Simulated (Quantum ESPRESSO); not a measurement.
## SiC (F-43m): cell and dielectric tensors by ph.x

Aim: the relaxed cell of SiC (F-43m) and its electronic and static dielectric tensors, which screen a charged defect from its periodic copies.

Main program and level: Quantum ESPRESSO 7.5; Quantum ESPRESSO plane-wave DFT, PBEsol, GBRV 1.5 PBEsol potentials.

**Measured values to reproduce.**

For SiC, 3C (beta, cubic zinc blende) (literature average; scatter up to 0.2), “Infrared properties of SiC particles” (1999, arxiv:astro-ph/9903031) quotes earlier work: ε∞ (high-frequency dielectric constant) 6.49 [average of published experimental values; polytype label garbled in the row, 3C inferred …].

Most raw output is cut from this account.

**1. Set-up**

The structure is cubic, space group F-43m (No. 216). Conventional cell: a = 4.360 Å, b = 4.360 Å, c = 4.360 Å, α = 90.00°, β = 90.00°, γ = 90.00°. Si has 4 C at 1.89 Å nearest. Nearest to C lie 4 Si at 1.89 Å. Farther neighbours are not listed.

**2. Relaxing cell and atoms**

Linear response needs a structure at rest, so cell and atoms are relaxed first, and a last SCF run takes the basis of the final cell.

Input file pw.in:

```
&CONTROL
  calculation = 'vc-relax'
  prefix = 'pwscf'
  outdir = './tmp'
  pseudo_dir = './pseudo'
  tprnfor = .true.
  tstress = .true.
  disk_io = 'low'
  nstep = 70
  forc_conv_thr = 0.00019
  etot_conv_thr = 0.0001
/
&SYSTEM
  ibrav = 0
  nat = 2
  ntyp = 2
  ecutwfc = 40
  ecutrho = 324
  nbnd = 8
  occupations = 'fixed'
/
&ELECTRONS
  conv_thr = 2d-09
  electron_maxstep = 100
  mixing_beta = 0.5
/
&IONS
  ion_dynamics = 'bfgs'
/
&CELL
  press_conv_thr = 0.3
/
ATOMIC_SPECIES
Si    28.0850 si_pbesol_v1.uspp.F.UPF
C     12.0110 c_pbesol_v1.2.uspp.F.UPF
CELL_PARAMETERS angstrom
   0.0000000000    2.1800000000    2.1800000000
   2.1800000000    0.0000000000    2.1800000000
   2.1800000000    2.1800000000    0.0000000000
ATOMIC_POSITIONS crystal
Si     0.0000000000    0.0000000000    0.0000000000
C      0.2500000000    0.2500000000    0.2500000000
K_POINTS automatic
10 10 10 0 0 0
```

On the command line:

```
$ OMP_NUM_THREADS=1 mpirun -n 8 pw.x -nk 8 -in pw.in > pw.out
```

Elapsed: 3.6 s, on 8 MPI ranks of Arm Neoverse V2, shared host; peak memory 0.47 GiB.

The volume goes from 20.72 to 20.67 Å³, a change of -0.3 %.

**3. Response to a field and to displacements**

After an SCF run on the relaxed cell, ph.x solves the response to a uniform field (electronic tensor, Born charges) and to each displacement at the zone centre; dynmat.x imposes the sum rule and adds the polar modes' share, which gives the static tensor.

Input file pw.in:

```
&CONTROL
  calculation = 'scf'
  prefix = 'pwscf'
  outdir = './tmp'
  pseudo_dir = './pseudo'
  tprnfor = .true.
  disk_io = 'low'
/
&SYSTEM
  ibrav = 0
  nat = 2
  ntyp = 2
  ecutwfc = 40
  ecutrho = 324
  nbnd = 8
  occupations = 'fixed'
/
&ELECTRONS
  conv_thr = 2d-09
  electron_maxstep = 100
  mixing_beta = 0.5
/
ATOMIC_SPECIES
Si    28.0850 si_pbesol_v1.uspp.F.UPF
C     12.0110 c_pbesol_v1.2.uspp.F.UPF
CELL_PARAMETERS angstrom
   0.0000000000    2.1780565582    2.1780565582
   2.1780565582    0.0000000000    2.1780565582
   2.1780565582    2.1780565582    0.0000000000
ATOMIC_POSITIONS crystal
Si     0.0000000000    0.0000000000    0.0000000000
C      0.2500000000    0.2500000000    0.2500000000
K_POINTS automatic
10 10 10 0 0 0
```

Input file ph.in:

```
dielectric tensors
&INPUTPH
  prefix = 'pwscf'
  outdir = './tmp'
  tr2_ph = 1d-15
  epsil = .true.
  trans = .true.
  fildyn = 'dyn'
  alpha_mix(1) = 0.5
/
0.0 0.0 0.0
```

Input file dynmat.in:

```
&INPUT
  fildyn = 'dyn'
  asr = 'crystal'
  lperm = .true.
/
```

On the command line:

```
$ OMP_NUM_THREADS=1 mpirun -n 8 pw.x -nk 8 -in pw.in > pw.out
$ OMP_NUM_THREADS=1 mpirun -n 8 ph.x -nk 8 -in ph.in > ph.out
$ OMP_NUM_THREADS=1 dynmat.x -in dynmat.in > dynmat.out
```

Run time: 13 s. Hardware: 8 MPI ranks; peak memory 0.53 GiB; 99 s of CPU time.

dynmat.x ends with

```
# mode   [cm-1]    [THz]      IR
    1     -0.00   -0.0000    0.0000
    2     -0.00   -0.0000    0.0000
    3      0.00    0.0000    0.0000
    4    789.08   23.6561   20.3237
    5    789.08   23.6561   20.3237
    6    789.08   23.6561   20.3237

Electronic dielectric permittivity tensor (relative, adimensional)
         7.082793   -0.000000    0.000000
        -0.000000    7.082793    0.000000
        -0.000000    0.000000    7.082793

 ... with zone-center polar mode contributions
        10.451582   -0.000000    0.000000
        -0.000000   10.451582   -0.000000
         0.000000   -0.000000   10.451582
```

Electronic dielectric tensor:

```
7.08 0.00 0.00
0.00 7.08 0.00
0.00 0.00 7.08
```

Static dielectric tensor:

```
10.45  0.00  0.00
 0.00 10.45  0.00
 0.00  0.00 10.45
```

Optical modes at the zone centre without the long-range field (cm⁻¹): 789, 789, 789.

**4. What came out**

```
electronic dielectric constant, mean              : 7.08
static dielectric constant, mean                  : 10.45
lowest optical mode                               : 789 cm⁻¹
highest optical mode without the long-range field : 789 cm⁻¹
```

In words: The electrons alone screen by 7.08 on average and the ions raise this to 10.45, so the ions give 32 % of the static constant. All optical modes are real, so the cell is stable against zone-centre distortions; other wavevectors weren't tested. Before the sum rule the lowest modes stood at -13 cm⁻¹, a measure of the numerical error of soft modes. A semilocal functional tends to give too large an electronic constant, the mesh wasn't converged for it, and all is harmonic and at 0 K.

Comparison with the measured values:

| quantity | measured | PBEsol GBRV, Quantum ESPRESSO |
| --- | --- | --- |
| ε∞ (mean of the tensor) | 6.49 | 7.08 (+9.1 %) |

Measured values from arxiv:astro-ph/9903031 (1999).

How well it matches: The ε∞ is off by +9.1 %: fair agreement. The grades are ours: good and fair within 7 and 18 % for the ε∞.

[Logs are printed without paths, hosts, clocks, repeated set-up lines and the standing remarks that a program may print on its own settings, such as how far it seeks lower states.]

[Hosts, paths, dates, database ids (printed as entryN), source tags and the programs' standing remarks are cut or masked in the printed files.]
